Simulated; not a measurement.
# BAs (F-43m): modes against uniaxial strain along [001], part 2 of 2

Wanted: the shifts of the zone-centre modes of BAs (F-43m) with strain.

DFT PBE, scalar-relativistic, plane waves, PAW; PAW set soft_1.

So far, highest optical mode at the zone centre (no LO-TO term) (cm⁻¹): step 4 (zone-centre response at rest) 677; step 6 (strain 4 %) 660.

### Step 8. Modes of this member: uniaxial strain of -4 % along [001] (continued)

Transverse modes. Lines of the infrared spectrum (strongest = 100):

```
position (cm⁻¹)  label  relative intensity
            690      E                 100
            693     B2                  65
```

Without the LO-TO term the lowest optical mode is real, 690 cm⁻¹, and the highest lies at 692.6 cm⁻¹.

For the highest optical mode at the zone centre (no LO-TO term), step 4 gave 677 cm⁻¹; this run, with strain -4 %, gives 693 cm⁻¹ (+2 %).

### Step 9. All members side by side

The members are set side by side, also those not shown above.

Stress is positive in compression; energies are extrapolated to zero smearing, and E0 is that at rest; the axis is the direction of the strain; the edges not held and the atoms are relaxed in each cell. State of the crystal along the series:

```
strain (%)  stress along the axis (GPa)  free strain along [100] (%)  free strain along [010] (%)  E - E0 (meV/atom)  gap on mesh (eV)  ε∞ along the axis  ε∞ across the axis, mean  ε0 along the axis  ε0 across the axis, mean  largest Born charge in size, a third of the trace (e)  top mode with the field, highest of q along x, y and z (cm⁻¹)
        -4                        9.526                       0.8813                       0.8813              16.85            0.4601              9.277                     10.11              9.397                      10.2                                                 0.5013                                                          697.1
        -3                        7.191                        0.639                        0.639              9.489            0.6513              9.407                     10.03              9.517                     10.12                                                 0.4887                                                          693.5
        -2                        4.819                       0.4113                       0.4113               4.22            0.8407              9.547                     9.962              9.647                     10.05                                                 0.4744                                                          689.5
        -1                         2.42                        0.198                        0.198              1.058             1.028              9.698                     9.905              9.787                     9.988                                                 0.4586                                                            685
         0                     -5.96e-5                            0                            0                  0             1.213              9.859                     9.859              9.938                     9.938                                                 0.4413                                                          679.9
         1                       -2.429                      -0.1845                      -0.1845              1.055             1.132              10.03                     9.822               10.1                     9.898                                                 0.4226                                                          675.8
         2                       -4.859                      -0.3561                      -0.3561              4.202             1.053              10.21                     9.795              10.27                     9.866                                                 0.4021                                                          671.4
         3                       -7.282                      -0.5143                      -0.5143              9.425            0.9772               10.4                     9.777              10.45                     9.844                                                 0.3806                                                          666.8
         4                       -9.691                      -0.6593                      -0.6593               16.7            0.9037               10.6                     9.769              10.64                     9.831                                                 0.3577                                                          661.9
```

Without the LO-TO term; optical modes are counted from below at rest and tracked from member to member by their patterns, and modes that stay within 0.3 cm⁻¹ of each other stand once; labels, where given, are those at rest; the edges not held and the atoms are relaxed in each cell. Optical modes along the series:

```
strain (%)  optical mode 1 T2, singlet (cm⁻¹)  optical mode 2 T2, doublet (cm⁻¹)
        -4                              692.6                              690.1
        -3                              689.5                              687.4
        -2                              685.9                              684.3
        -1                              681.8                              680.9
         0                              677.2                              677.2
         1                              672.1                              673.2
         2                              666.5                                669
         3                              660.5                              664.5
         4                              653.9                              659.8
```

Value and slope at zero strain of a cubic (a lower polynomial where under five rows exist) through the rows within 2 % of rest. Slopes at rest:

```
                      mode  frequency (cm⁻¹)  shift per percent of strain (cm⁻¹)  shift per GPa of compressive stress (cm⁻¹)
optical mode 1 T2, singlet             677.2                               -4.86                                           2
optical mode 2 T2, doublet             677.2                               -3.86                                        1.59
```

### Step 10. Summary of results

```yaml
members: 9
highest_optical_mode_at_the_zone_centre_no_lo_to_term_at_rest: 677.2 cm⁻¹
young_s_modulus_along_001: 243 GPa
optical_mode_1_t2_singlet_shift_per_percent: -4.86 cm⁻¹
optical_mode_2_t2_doublet_shift_per_percent: -3.86 cm⁻¹
```

In words: The stress changes by 2.43 GPa for each percent, a Young’s modulus of 243 GPa along [001]. For each percent the free edge responds with -0.19 %. The strain lowers the symmetry: the level at 677.2 cm⁻¹ splits, into 692.6 and 690.1 cm⁻¹ at -4 %. The fastest shift in the table of slopes is -4.9 cm⁻¹ for each percent (optical mode 1 T2, singlet), or 2.0 cm⁻¹ for each GPa of compressive stress. For small strain, the measured shift of a line that Raman or infrared light can see, divided by its slope, estimates the stress, if the state of stress is of this kind. For infrared-active modes these slopes hold for the transverse lines; longitudinal ones carry the field and shift otherwise. These are harmonic frequencies at zero temperature: anharmonic shifts, linewidths and thermal expansion are left out. Only the zone centre was solved, so an instability at another wavevector cannot show here.

Wall times in the study that this comes from, which may hold more runs than are used here (PBE, BAs, 2 atoms, k-mesh 12×12×12, cutoff 420 eV), all on 4 threads of Arm Neoverse V2, shared host:

| run | runs | wall time |
| --- | --- | --- |
| cell relaxation | 6 | 5.3 to 5.6 s each |
| DFPT phonons | 7 | 63 to 67 s each |

[Logs are printed without paths, hosts, clocks, repeated set-up lines and the standing remarks that a program may print on its own settings, such as how far it seeks lower states.]

[Hosts, paths, dates, database ids (printed as entryN), source tags and the programs' standing remarks are cut or masked in the printed files.]
